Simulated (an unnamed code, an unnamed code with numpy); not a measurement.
# K2Se: band edges against volume, part 4 of 4

Aim: follow the gap, extrema and masses of K2Se with volume. The cell was relaxed beforehand at this level; its volume lies 8.4 % under that of the starting entry.

unnamed code; DFT LDA, scalar-relativistic, plane waves, PAW.

So far, gap on the ground-state mesh (eV): step 2 (tight relaxation) 2.07; step 10 (bands over the whole zone, V/V0 0.97) 2.14; step 11 (curvature at the band edges, V/V0 0.97) 2.14; step 14 (effective masses, V/V0 0.94) 2.20; step 17 (curvature at the band edges, V/V0 0.9) 2.29.

### Step 18. Another volume, V/V0 0.85

The next volume of the series.

The cell differs from the one that the last finished run ended in (a 5.089 → 4.993 Å, b 5.089 → 4.993 Å, c 5.089 → 4.993 Å).

input.yaml reads:

```yaml
crystal:
  lattice:
    - [0.0, 3.5307783972, 3.5307783972]
    - [3.5307783972, 0.0, 3.5307783972]
    - [3.5307783972, 3.5307783972, 0.0]
  atoms:
    - { symbol: K, position: [0.25, 0.25, 0.25] }
    - { symbol: K, position: [0.75, 0.75, 0.75] }
    - { symbol: Se, position: [0.0, 0.0, 0.0] }
kpoints:
  mp_grid: { grid: [6, 6, 6] }
hamiltonian:
  xc: lda
scf:
  occupations: { method: gaussian, width: 0.02 }
output:
  forces: true
  stress: true
  eigenvalues: true
  write_density: true
  write_potential: true
  elf: true
  volumetric_format: npy
```

Command:

```bash
dft run input.yaml --threads 4 --pin off --max-ram 8192MiB --backend cpu --events-out ev --progress --plain --runs-dir out
```

Numbers of over 12 decimals in the logs are rounded to 6 here.

Output:

```text
[...]
Crystal: 3 atoms, lattice volume = 88.032 Å³
Basis set: ecut = 420 eV, 1759 PW (Γ)
Bands: 21, of which v1, the nominal top of the filled ones, is band 17 counted from 1 (16 counted from 0)
Symmetry: 48 space group operations
[...]
k-points: 16 of 216
[...]
P = ⅓ Tr σ = 4.7778 GPa (47.778 kbar)
--- Band table (eV; the first three rows and the last of 16) ---
  k-point 0: bands = [... 13 lower, -5.9018, 4.0150, 4.0150, 4.0150, 6.8785, 9.5194, 9.5194, 12.4331]
  k-point 1: bands = [... 13 lower, -5.7524, 3.8031, 4.0812, 4.0812, 7.5731, 9.6004, 9.6004, 11.6160]
  k-point 2: bands = [... 13 lower, -5.5072, 3.6101, 4.2178, 4.2178, 8.7076, 9.8567, 9.8567, 10.5998]
  k-point 15: bands = [... 13 lower, -5.3280, 3.5991, 4.1657, 4.4557, 7.7163, 9.9022, 10.6695, 11.3299]
[key lines of the parts left out:]
SCF converged after 6 iterations
Free energy (F): -8378.980309 eV
Fermi energy:    5.674286 eV
```

The job ended after 0.85 s (4 threads of Arm Neoverse V1, shared host; peak memory 0.34 GiB).

The run ends at a pressure of 4.78 GPa.

### Step 19. Bands over the whole zone, V/V0 0.85

input.yaml, the sections that differ from step 18:

```yaml
kpoints:
  mp_grid: { grid: [6, 6, 6] }
  band_path:
    path:
      - [[0.0, 0.0, 0.0], [0.5, 0.0, 0.5], [0.625, 0.25, 0.625]]
      - [[0.375, 0.375, 0.75], [0.0, 0.0, 0.0], [0.5, 0.5, 0.5], [0.5, 0.25, 0.75], [0.5, 0.0, 0.5]]
    npoints: 8
scf:
  occupations: { method: gaussian, width: 0.01 }
  n_extra_bands: 9
output:
  eigenvalues: true
  boltztrap: { nscf_kmesh: [10, 10, 10] }
checkpoint:
  read: start.run
  write: ck
  compress: false
  write_wavefunctions: false
  write_every: 100000
# crystal, hamiltonian: as in step 18
```

Output:

```text
[...]
Crystal: 3 atoms, lattice volume = 88.032 Å³
Basis set: ecut = 420 eV, 1759 PW (Γ)
Bands: 26, of which v1, the nominal top of the filled ones, is band 17 counted from 1 (16 counted from 0)
Symmetry: 48 space group operations
[...]
k-points: 16 of 216
[...]
--- Band table (eV; the first three rows and the last of 16) ---
  k-point 0: bands = [... 13 lower, -5.9019, 4.0150, 4.0150, 4.0150, 6.8785, 9.5194, 9.5194, 12.4331, ... 5 higher]
  k-point 1: bands = [... 13 lower, -5.7524, 3.8031, 4.0812, 4.0812, 7.5731, 9.6004, 9.6004, 11.6160, ... 5 higher]
  k-point 2: bands = [... 13 lower, -5.5072, 3.6100, 4.2178, 4.2178, 8.7076, 9.8567, 9.8567, 10.5998, ... 5 higher]
  k-point 15: bands = [... 13 lower, -5.3280, 3.5991, 4.1657, 4.4557, 7.7163, 9.9022, 10.6695, 11.3299, ... 5 higher]
[key lines of the parts left out:]
SCF converged after 2 iterations
Free energy (F): -8378.980309 eV
Fermi energy:    5.674159 eV
```

Wall time 2.1 s (4 threads); peak memory 0.34 GiB; 7.5 s of CPU time.

### Step 20. Effective masses, V/V0 0.85

input.yaml, the sections that differ from step 19:

```yaml
kpoints:
  mp_grid: { grid: [6, 6, 6] }
output:
  eigenvalues: true
  eigenstates:
    kpoints:
      - [0.0, 0.0, 0.0]
      - [0.0, 0.004495527, 0.004495527]
      - [0.004495527, 0.0, 0.004495527]
      - [0.004495527, 0.004495527, 0.0]
      - [0.003178817, 0.003178817, 0.006357635]
      - [-0.003178817, 0.003178817, 0.0]
      - [0.003178817, 0.006357635, 0.003178817]
      - [-0.003178817, 0.0, 0.003178817]
      [... 151 more points cut here ...]
# crystal, hamiltonian, scf, checkpoint: as in step 19
```

Output:

```text
[...]
Crystal: 3 atoms, lattice volume = 88.032 Å³
Basis set: ecut = 420 eV, 1759 PW (Γ)
Bands: 26, of which v1, the nominal top of the filled ones, is band 17 counted from 1 (16 counted from 0)
Symmetry: 48 space group operations
[...]
k-points: 16 of 216
[...]
--- Band table (eV; the first three rows and the last of 16) ---
  k-point 0: bands = [... 13 lower, -5.9019, 4.0150, 4.0150, 4.0150, 6.8785, 9.5194, 9.5194, 12.4331, ... 5 higher]
  k-point 1: bands = [... 13 lower, -5.7524, 3.8031, 4.0812, 4.0812, 7.5731, 9.6004, 9.6004, 11.6160, ... 5 higher]
  k-point 2: bands = [... 13 lower, -5.5072, 3.6100, 4.2178, 4.2178, 8.7076, 9.8567, 9.8567, 10.5998, ... 5 higher]
  k-point 15: bands = [... 13 lower, -5.3280, 3.5991, 4.1657, 4.4557, 7.7163, 9.9022, 10.6695, 11.3299, ... 5 higher]
[key lines of the parts left out:]
SCF converged after 2 iterations
Free energy (F): -8378.980309 eV
Fermi energy:    5.674159 eV
```

Elapsed: 3.9 s, on 4 threads; peak memory 0.42 GiB; 14 s of CPU time.

At V/V0 = 0.85 the gap is 2.41 eV, from X to Γ, against 2.29 eV (X to Γ) at 0.9.

### Step 21. The series

This step: DFT LDA, scalar-relativistic, plane waves, PAW (unnamed code with numpy post-processing).

Series, by row:

| V/V0 | pressure (GPa) | gap (eV) | VBM | CBM | electron conductivity mass (m_e) | hole conductivity mass (m_e) |
| --- | --- | --- | --- | --- | --- | --- |
| 1.06 | -1.05 | 1.955 | X | Γ | 0.301 | 16.9 |
| 1.03 | -0.57 | 2.013 | X | Γ | 0.301 | 14.6 |
| 0.97 | 0.66 | 2.135 | X | Γ | 0.301 | 10.3 |
| 0.94 | 1.45 | 2.2 | X | Γ | 0.302 | 8.64 |
| 0.9 | 2.73 | 2.29 | X | Γ | 0.303 | 6.83 |
| 0.85 | 4.78 | 2.409 | X | Γ | 0.304 | 5.16 |

The gap by pressure:

| pressure (GPa) | gap (eV) |
| --- | --- |
| -1.05 | 1.95 |
| -0.57 | 2.01 |
| 0.66 | 2.14 |
| 1.45 | 2.20 |
| 2.73 | 2.29 |
| 4.78 | 2.41 |

### Step 22. Results

| Item | Value |
| --- | --- |
| V/V0, first and last | 1.06 and 0.85 |
| pressure (GPa), first and last | -1.05 and 4.78 |
| gap (eV), first and last | 1.955 and 2.409 |
| electron conductivity mass (m_e), first and last | 0.301 and 0.304 |
| hole conductivity mass (m_e), first and last | 16.9 and 5.16 |

In words: A parabola through the 4 points from -1.1 to 1.4 GPa with the conduction minimum at Γ gives a gap of 2.07 eV and a slope of 102 meV/GPa at zero pressure. The gap opens with pressure over the whole range. A real crystal may change phase within this range. Semilocal functionals usually give gaps that are too small, and light masses that are too light along with them. Spin–orbit coupling is left out, which can shift and split bands of the heavier elements.

[Launcher and loader lines and one remark on files are left out of these logs.]

[Logs are printed without paths, hosts, clocks, repeated set-up lines and the standing remarks that a program may print on its own settings, such as how far it seeks lower states.]

[Hosts, paths, dates, database ids (printed as entryN), source tags and the programs' standing remarks are cut or masked in the printed files.]
